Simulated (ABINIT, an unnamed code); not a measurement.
An input for ABINIT 10.8.3 (K3AlH6 (I4/mmm)):

```
acell 3*1.0 Angstrom
rprim 
  -2.926296000000 2.926296000000 4.621290000000
  2.926296000000 -2.926296000000 4.621290000000
  2.926296000000 2.926296000000 -4.621290000000
ntypat 3
znucl 19 13 1
natom 10
typat 1 1 1 2 3 3 3 3 3 3
xred 
  0.250000000000 0.750000000000 0.500000000000
  0.750000000000 0.250000000000 0.500000000000
  0.500000000000 0.500000000000 0.000000000000
  0.000000000000 0.000000000000 0.000000000000
  0.000000000000 0.704168000000 0.704168000000
  0.704168000000 0.000000000000 0.704168000000
  0.295832000000 0.000000000000 0.295832000000
  0.000000000000 0.295832000000 0.295832000000
  0.209262000000 0.209262000000 0.000000000000
  0.790738000000 0.790738000000 0.000000000000
pp_dirpath "pseudos"
pseudos "K.upf, Al.upf, H.upf"
ecut 32
ngkpt 2 2 2
nshiftk 1
shiftk 0 0 0
kptopt 1
chksymbreak 0
istwfk *1
occopt 1
irdwfk 1
optdriver 3
nband 95
ecuteps 3.6
inclvkb 2
awtr 1
symchi 1
indata_prefix "in"
outdata_prefix "out"
tmpdata_prefix "tmp"
```

```sh
OMP_NUM_THREADS=1 mpirun -n 4 abinit run.abi > log
```

Question: Estimate wall time and host memory on 4 MPI ranks of Intel Xeon Platinum 8488C (Sapphire Rapids), shared host.

It took 26 s; on shared hardware allow 13 s to 52 s. Peak host memory was 1.7 GiB.

[Paths, hosts, dates, memory and timing lines, banners, echoed tables and standing remarks are left out of the program output.]

[Logs are printed without paths, hosts, clocks, repeated set-up lines and the standing remarks that a program may print on its own settings, such as how far it seeks lower states.]

[Runs of the session that timed out or met a known fault of the program may be left out.]

[Hosts, paths, dates, database ids (printed as entryN), source tags and the programs' standing remarks are cut or masked in the printed files.]

[G0W0 gaps are taken among the corrected bands and points alone; a level outside them can change the order at an edge.]

[Where the unnamed code stands beside ABINIT at settings called matched, ABINIT's density can come from a denser mesh and the files from another edition; pairs whose starting gaps differed by over 0.03 eV were left out, so agreement reads better than it is.]
